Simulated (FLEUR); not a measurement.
**CeTiGe3: parallel and opposed starts**

Wanted: the moments of CeTiGe3 and the energy of each order that was tried.

Calculated with FLEUR MaX-R8.1; PBE with U = 6 eV on Ce f; all-electron FLAPW, Dirac cores, scalar-relativistic bands.

Experimental background.

“Quantum tricritical point in the temperature-pressure-magnetic field phase diagram of CeTiGe3” (2017, arxiv:1711.02605) quotes from earlier work for CeTiGe3, hexagonal perovskite BaNiO3-type (earlier report, polycrystalline): moment (ordered moment per Ce) 1.5 μB [literature value; magnetization gives a higher 1.72 muB/Ce; measurement temperature not …].

Most raw output is cut from this account.

## 1. The starting structure

The structure is hexagonal, space group P6_3/mmc (No. 194). Conventional cell: a = 6.250 Å, b = 6.250 Å, c = 5.885 Å, α = 90.00°, β = 90.00°, γ = 120.00°. Ce has 12 Ge at 3.14 to 3.29 Å nearest. Ti has 6 Ge at 2.60 Å nearest. Nearest to Ge lie 2 Ge at 2.54 Å and 2 Ti at 2.60 Å and 4 Ce at 3.14 to 3.29 Å. Farther neighbours are not listed.

Coordinates:

```xyz
10
Lattice="6.2497 0.0000 0.0000 -3.1248 5.4124 0.0000 0.0000 0.0000 5.8855" Properties=species:S:1:pos:R:3 pbc="T T T"
Ce    0.0000    3.6083    1.4714
Ce    3.1248    1.8041    4.4141
Ti    0.0000    0.0000    2.9427
Ti    0.0000    0.0000    0.0000
Ge    0.0000    2.1422    4.4141
Ge    3.1248    3.2702    1.4714
Ge    1.2697    4.3413    4.4141
Ge    1.8552    1.0711    1.4714
Ge   -1.2697    4.3413    4.4141
Ge    4.3945    1.0711    1.4714
```

The cell comes from a database of computed structures and need not be the stable phase.

## 2. Run 1 (ferro ++)

The parallel start comes first: it shows whether parallel moments hold. The U counters the self-interaction that shrinks the moments of a localised shell.

The file n_mmp_mat seeds the f occupations with whole cubic orbitals by Hund's first rule, so that the U acts from the first pass. inpgen writes inp.xml from crystal.txt; cutoffs, mixing, functional, smearing and local orbitals are then set in the file. The k list default-1 (kpts.xml, not shown) is a Γ-centred 6×6×6 mesh; where the ranks do not divide the number of points, some are split in two of half the weight.

inp.xml reads:

```
<?xml version="1.0" encoding="UTF-8" standalone="no"?>
<fleurInput fleurInputVersion="0.39">
   <comment>
      CeTiGe3
   </comment>
   <calculationSetup>
      <cutoffs Kmax="3.6" Gmax="10.8" GmaxXC="10.8" numbands="0"/>
      <scfLoop itmax="120" minDistance="0.0001" maxIterBroyd="15" imix="Anderson" alpha="0.05" precondParam="0.0" spinf="2.0" sdNocoIR="T"/>
      <coreElectrons ctail="T" frcor="F" kcrel="0" coretail_lmax="0"/>
      <xcFunctional name="pbe" relativisticCorrections="F"/>
      <magnetism jspins="2"/>
      <soc l_soc="F" theta="0.0" phi="0.0" spav="F"/>
      <expertModes spex="0" secvar="F"/>
      <geometryOptimization l_f="F" forcealpha="1.0" forcemix="BFGS" epsdisp="0.00001" epsforce="0.00001"/>
      <ldaU l_linMix="F" mixParam="0.05" spinf="1.0"/>
   </calculationSetup>
   <cell>
      <bzIntegration valenceElectrons="132.0" mode="hist" fermiSmearingEnergy="0.0055124">
         <kPointListSelection listName="default-1"/>
         <xi:include xmlns:xi="http://www.w3.org/2001/XInclude" href="kpts.xml"> </xi:include>
      </bzIntegration>
      <xi:include xmlns:xi="http://www.w3.org/2001/XInclude" href="sym.xml"> </xi:include>
      <bulkLattice scale="1.0">
         <bravaisMatrix>
            <row-1>   11.8102133891029624     0.0000000000566918     0.0000000000000000</row-1>
            <row-2>   -5.9051066945892758    10.2279448190528779     0.0000000000000000</row-2>
            <row-3>    0.0000000000000000     0.0000000000000000    11.1219345594581309</row-3>
         </bravaisMatrix>
      </bulkLattice>
   </cell>
   <atomSpecies>
      <species name="Cerium (Ce1.000" element="Ce" atomicNumber="58">
         <mtSphere radius="2.8" gridPoints="925" logIncrement="0.014"/>
         <atomicCutoffs lmax="10" lnonsphr="8"/>
         <electronConfig flipSpins="F">
            <coreConfig>(1s1/2) (2s1/2) (2p1/2) (2p3/2) (3s1/2) (3p1/2) (3p3/2) (4s1/2) (3d3/2) (3d5/2) (4p1/2) (4p3/2) (4d3/2) (4d5/2)</coreConfig>
            <valenceConfig>(5s1/2) (5p1/2) (5p3/2) (6s1/2) (5d3/2) (5d5/2) (4f5/2) (4f7/2)</valenceConfig>
            <stateOccupation state="(5d3/2)" spinUp="0.2" spinDown="0.2"/>
            <stateOccupation state="(5d5/2)" spinUp="0.3" spinDown="0.3"/>
            <stateOccupation state="(4f5/2)" spinUp="0.4285714285714" spinDown="0.0"/>
            <stateOccupation state="(4f7/2)" spinUp="0.5714285714286" spinDown="0.0"/>
         </electronConfig>
         <energyParameters s="6" p="6" d="5" f="4"/>
         <ldaU l="3" U="6.0" J="0.0" l_amf="F"/>
         <lo type="SCLO" l="0" n="5" eDeriv="0"/>
         <lo type="SCLO" l="1" n="5" eDeriv="0"/>
      </species>
      <species name="Titanium (Ti)" element="Ti" atomicNumber="22">
         <mtSphere radius="2.45" gridPoints="811" logIncrement="0.015"/>
         <atomicCutoffs lmax="10" lnonsphr="8"/>
         <electronConfig flipSpins="F">
            <coreConfig>(1s1/2) (2s1/2) (2p1/2) (2p3/2)</coreConfig>
            <valenceConfig>(3s1/2) (3p1/2) (3p3/2) (4s1/2) (3d3/2) (3d5/2)</valenceConfig>
            <stateOccupation state="(3d3/2)" spinUp="0.400000" spinDown="0.400000"/>
            <stateOccupation state="(3d5/2)" spinUp="0.600000" spinDown="0.600000"/>
         </electronConfig>
         <energyParameters s="4" p="4" d="3" f="4"/>
         <lo type="SCLO" l="0" n="3" eDeriv="0"/>
         <lo type="SCLO" l="1" n="3" eDeriv="0"/>
      </species>
      <species name="Germanium (Ge)" element="Ge" atomicNumber="32">
         <mtSphere radius="2.34" gridPoints="773" logIncrement="0.016"/>
         <atomicCutoffs lmax="8" lnonsphr="6"/>
         <electronConfig flipSpins="F">
            <coreConfig>(1s1/2) (2s1/2) (2p1/2) (2p3/2) (3s1/2) (3p1/2) (3p3/2)</coreConfig>
            <valenceConfig>(4s1/2) (3d3/2) (3d5/2) (4p1/2) (4p3/2)</valenceConfig>
            <stateOccupation state="(4p1/2)" spinUp="0.333333" spinDown="0.333333"/>
            <stateOccupation state="(4p3/2)" spinUp="0.666667" spinDown="0.666667"/>
         </electronConfig>
         <energyParameters s="4" p="4" d="3" f="4"/>
      </species>
   </atomSpecies>
   <atomGroups>
      <atomGroup species="Cerium (Ce1.000">
         <relPos label="                   1">1.000/3.000 -1.000/3.000 1.000/4.000</relPos>
         <relPos label="                   2">-1.000/3.000 1.000/3.000 -1.000/4.000</relPos>
         <force calculate="T" relaxXYZ="TTT"/>
      </atomGroup>
      <atomGroup species="Titanium (Ti)">
         <relPos label="                   3">.0000000000 .0000000000 1.000/2.000</relPos>
         <relPos label="                   4">.0000000000 .0000000000 .0000000000</relPos>
         <force calculate="T" relaxXYZ="TTT"/>
      </atomGroup>
      <atomGroup species="Germanium (Ge)">
         <relPos label="                   5">.1978947600 .3957895200 -1.000/4.000</relPos>
         <relPos label="                   6">-.1978947600 -.3957895200 1.000/4.000</relPos>
         <relPos label="                   7">-.3957895200 -.1978947600 -1.000/4.000</relPos>
         <relPos label="                   8">.3957895200 .1978947600 1.000/4.000</relPos>
         <relPos label="                   9">.1978947600 -.1978947600 -1.000/4.000</relPos>
         <relPos label="                  10">-.1978947600 .1978947600 1.000/4.000</relPos>
         <force calculate="T" relaxXYZ="TTT"/>
      </atomGroup>
   </atomGroups>
   <output dos="F" band="F" slice="F">
      <bandDOS minEnergy="-.5*Htr" maxEnergy="0.5*Htr" sigma="0.015" storeEVData="T"/>
      <plotting iplot="0" polar="F">
         <plot TwoD="T" vec1="  1.0  0.0  0.0" vec2="  0.0  1.0  0.0" vec3="  0.0  0.0  1.0" zero="  0.0  0.0  0.0" file="plot"/>
      </plotting>
      <moessbauerParams electricFieldGradient="F" isomerShift="F" coreHyperfine="F" valenceHyperfine="F"/>
   </output>
</fleurInput>
```

crystal.txt reads:

```
CeTiGe3
&input film=F cartesian=F /
6.24969578150  0.00000000003  0.00000000000
-3.12484789077  5.41239531269  0.00000000000
0.00000000000  0.00000000000  5.88547431010
1.8897261246
1.0 1.0 1.0

10
58 0.33333333333  0.66666666667  0.25000000000 : 1.000
58 0.66666666667  0.33333333333  0.75000000000 : 1.000
22 0.00000000000  0.00000000000  0.50000000000
22 0.00000000000  0.00000000000  0.00000000000
32 0.19789476000  0.39578952000  0.75000000000
32 0.80210524000  0.60421048000  0.25000000000
32 0.60421048000  0.80210524000  0.75000000000
32 0.39578952000  0.19789476000  0.25000000000
32 0.19789476000  0.80210524000  0.75000000000
32 0.80210524000  0.19789476000  0.25000000000

&kpt div1=6 div2=6 div3=6 gamma=T /
```

The run is started by

```sh
$ OMP_NUM_THREADS=1 inpgen -f crystal.txt > inpgen.log  # inp.xml is then edited as shown
$ OMP_NUM_THREADS=1 mpirun -n 8 fleur_MPI > fleur.log
```

The job ended after 2.8 min (8 MPI ranks of Arm Neoverse V2, shared host; peak memory 0.99 GiB).

Spin moment in the muffin-tin sphere by atom:

| atom | spin moment in the muffin-tin sphere (μB) |
| --- | --- |
| Ce1 | 0.973 |
| Ce2 | 0.973 |
| Ti3 | -0.022 |
| Ti4 | -0.022 |
| Ge5 | -0.007 |
| Ge6 | -0.007 |
| Ge7 | -0.007 |
| Ge8 | -0.007 |
| Ge9 | -0.007 |
| Ge10 | -0.007 |

Read from the output:

```
free energy                                                       : -871662.2002 eV
program's band gap on this mesh (in a metal only a level spacing) : 0 eV
magnetization                                                     : 1.937 μB
final state                                                       : ferromagnetic
```

After 26 cycles the largest moment stands at 0.973 μB.

## 3. Order 2, typed as antiferro +-

Reversing part of the moments tests the sign of the couplings between them.

Edit inp.xml of step 2 so:

```diff
@@ -47,2 +47,18 @@
       </species>
+      <species name="Cerium (Ce-1.000" element="Ce" atomicNumber="58">
+         <mtSphere radius="2.8" gridPoints="925" logIncrement="0.014"/>
+         <atomicCutoffs lmax="10" lnonsphr="8"/>
+         <electronConfig flipSpins="F">
+            <coreConfig>(1s1/2) (2s1/2) (2p1/2) (2p3/2) (3s1/2) (3p1/2) (3p3/2) (4s1/2) (3d3/2) (3d5/2) (4p1/2) (4p3/2) (4d3/2) (4d5/2)</coreConfig>
+            <valenceConfig>(5s1/2) (5p1/2) (5p3/2) (6s1/2) (5d3/2) (5d5/2) (4f5/2) (4f7/2)</valenceConfig>
+            <stateOccupation state="(5d3/2)" spinUp="0.2" spinDown="0.2"/>
+            <stateOccupation state="(5d5/2)" spinUp="0.3" spinDown="0.3"/>
+            <stateOccupation state="(4f5/2)" spinUp="0.0" spinDown="0.4285714285714"/>
+            <stateOccupation state="(4f7/2)" spinUp="0.0" spinDown="0.5714285714286"/>
+         </electronConfig>
+         <energyParameters s="6" p="6" d="5" f="4"/>
+         <ldaU l="3" U="6.0" J="0.0" l_amf="F"/>
+         <lo type="SCLO" l="0" n="5" eDeriv="0"/>
+         <lo type="SCLO" l="1" n="5" eDeriv="0"/>
+      </species>
       <species name="Titanium (Ti)" element="Ti" atomicNumber="22">
@@ -75,2 +91,5 @@
          <relPos label="                   1">1.000/3.000 -1.000/3.000 1.000/4.000</relPos>
+         <force calculate="T" relaxXYZ="TTT"/>
+      </atomGroup>
+      <atomGroup species="Cerium (Ce-1.000">
          <relPos label="                   2">-1.000/3.000 1.000/3.000 -1.000/4.000</relPos>
@@ -85,6 +104,9 @@
          <relPos label="                   5">.1978947600 .3957895200 -1.000/4.000</relPos>
+         <relPos label="                   7">-.3957895200 -.1978947600 -1.000/4.000</relPos>
+         <relPos label="                   9">.1978947600 -.1978947600 -1.000/4.000</relPos>
+         <force calculate="T" relaxXYZ="TTT"/>
+      </atomGroup>
+      <atomGroup species="Germanium (Ge)">
          <relPos label="                   6">-.1978947600 -.3957895200 1.000/4.000</relPos>
-         <relPos label="                   7">-.3957895200 -.1978947600 -1.000/4.000</relPos>
          <relPos label="                   8">.3957895200 .1978947600 1.000/4.000</relPos>
-         <relPos label="                   9">.1978947600 -.1978947600 -1.000/4.000</relPos>
          <relPos label="                  10">-.1978947600 .1978947600 1.000/4.000</relPos>
```

Edit crystal.txt of step 2 so:

```diff
@@ -10,3 +10,3 @@
 58 0.33333333333  0.66666666667  0.25000000000 : 1.000
-58 0.66666666667  0.33333333333  0.75000000000 : 1.000
+58 0.66666666667  0.33333333333  0.75000000000 : -1.000
 22 0.00000000000  0.00000000000  0.50000000000
```

Wall time 5.9 min (8 MPI ranks); peak memory 1.2 GiB.

Spin moment in the muffin-tin sphere by atom:

| atom | spin moment in the muffin-tin sphere (μB) |
| --- | --- |
| Ce1 | 0.972 |
| Ce2 | -0.972 |
| Ti3 | 0.000 |
| Ti4 | 0.000 |
| Ge5 | 0.000 |
| Ge6 | 0.000 |
| Ge7 | 0.000 |
| Ge8 | 0.000 |
| Ge9 | 0.000 |
| Ge10 | 0.000 |

This step gave:

- free energy: -871662.1926 eV
- program's band gap on this mesh (in a metal only a level spacing): 0.002973 eV
- magnetization: 0 μB
- final state: antiferromagnetic

It lies 3.79 meV a seeded atom over the first start, and its largest moment is 0.972 μB against 0.973 μB.

## 4. Ranking

Free energies are divided by the number of seeded atoms.

Orders:

| start | final state | typed order kept | energy over the lowest (meV a seeded atom) | largest sphere moment (μB) | net moment (μB a primitive cell) | mesh matched | CPU time (s) |
| --- | --- | --- | --- | --- | --- | --- | --- |
| ferro ++ | ferromagnetic | yes | 0 | 0.9726 | 1.937 | yes | 1361 |
| antiferro +- | antiferromagnetic | yes | 3.785 | 0.9723 | 0 | yes | 2842 |

## 5. Spin–orbit coupling, moments along [001]

Spin–orbit coupling ties the spins to the lattice and lets orbital moments form.

A new self-consistent run of the start ferro ++, with the moments along z. Here n_mmp_mat seeds f states of whole m by Hund's three rules.

Edit inp.xml of step 2 so:

```diff
@@ -6,3 +6,3 @@
    <calculationSetup>
-      <cutoffs Kmax="3.6" Gmax="10.8" GmaxXC="10.8" numbands="0"/>
+      <cutoffs Kmax="3.6" Gmax="10.8" GmaxXC="10.8" numbands="332"/>
       <scfLoop itmax="120" minDistance="0.0001" maxIterBroyd="15" imix="Anderson" alpha="0.05" precondParam="0.0" spinf="2.0" sdNocoIR="T"/>
@@ -11,3 +11,3 @@
       <magnetism jspins="2"/>
-      <soc l_soc="F" theta="0.0" phi="0.0" spav="F"/>
+      <soc l_soc="T" theta="0.0" phi="0.0" spav="F"/>
       <expertModes spex="0" secvar="F"/>
```

Edit crystal.txt of step 2 so:

```diff
@@ -20,2 +20,3 @@
 
+&soc 0.0000000 0.0000000 /
 &kpt div1=6 div2=6 div3=6 gamma=T /
```

Wall time 20 min (8 MPI ranks); peak memory 2.5 GiB; 2.7 h of CPU time.

Spin moment in the muffin-tin sphere by atom:

| atom | spin moment in the muffin-tin sphere (μB) |
| --- | --- |
| Ce1 | 0.994 |
| Ce2 | 0.994 |
| Ti3 | -0.017 |
| Ti4 | -0.017 |
| Ge5 | -0.004 |
| Ge6 | -0.004 |
| Ge7 | -0.004 |
| Ge8 | -0.004 |
| Ge9 | -0.004 |
| Ge10 | -0.004 |

This step gave:

```yaml
free_energy: -871664.4732 eV
program_s_band_gap_on_this_mesh_in_a_metal_only_a_level_spacing: 0.006385 eV
magnetization: 1.978 μB
final_state: ferromagnetic
orbital_moment_along_the_spin: -2.869 μB
```

Orbital moment in the sphere, along the spin axis by atom:

| atom | orbital moment in the sphere, along the spin axis (μB) |
| --- | --- |
| Ce1 | -2.87 |
| Ce2 | -2.87 |
| Ti3 | -0.02 |
| Ti4 | -0.02 |
| Ge5 | 0.00 |
| Ge6 | 0.00 |
| Ge7 | 0.00 |
| Ge8 | 0.00 |
| Ge9 | 0.00 |
| Ge10 | 0.00 |

## 6. Results

- lowest state found: ferromagnetic (typed ferro ++)
- largest site spin moment: 0.973 μB
- next finished state: antiferromagnetic, 3.79 meV a seeded atom higher
- orbital moment on the atom of largest spin, along its spin (spin–orbit run): -2.87 μB
- spin plus orbital moment: Ce 1.88 μB

**Reading.** The lowest state found is ferromagnetic, reached from the start ferro ++, with moments up to 0.973 μB. The next finished state costs 3.8 meV a seeded atom. The orbital moment is antiparallel to the spin, as Hund's third rule has it for a shell under half filled. The f shell was seeded by Hund's rules, so the run need not end in the lowest state; crystal-field states that mix several m can carry less. Only 2 starts were tried; other patterns of signs, canted and longer-period orders were not. Open f shells have many stationary orbital fillings, so the state need not be the lowest, and spin-only moments miss the orbital part.

Computed beside measured:

| quantity | measured | PBE with U = 6 eV on Ce f, spin plus orbital |
| --- | --- | --- |
| moment (Ce) (μB) | 1.5 | 1.88 (+25.0 %) |

Measured values from arxiv:1711.02605 (2017).

Verdict: The moment is off by +25.0 %. No cell relaxation is part of this session.

[Logs and program files are shortened in this print: banners, set-up blocks, solver, clock and traceback lines can be left out without a mark of their own.]

[Logs are printed without paths, hosts, clocks, repeated set-up lines and the standing remarks that a program may print on its own settings, such as how far it seeks lower states.]

[Hosts, paths, dates, database ids (printed as entryN), source tags and the programs' standing remarks are cut or masked in the printed files.]

[Where a cell is said to come from a database of computed structures, the database is the Materials Project.]
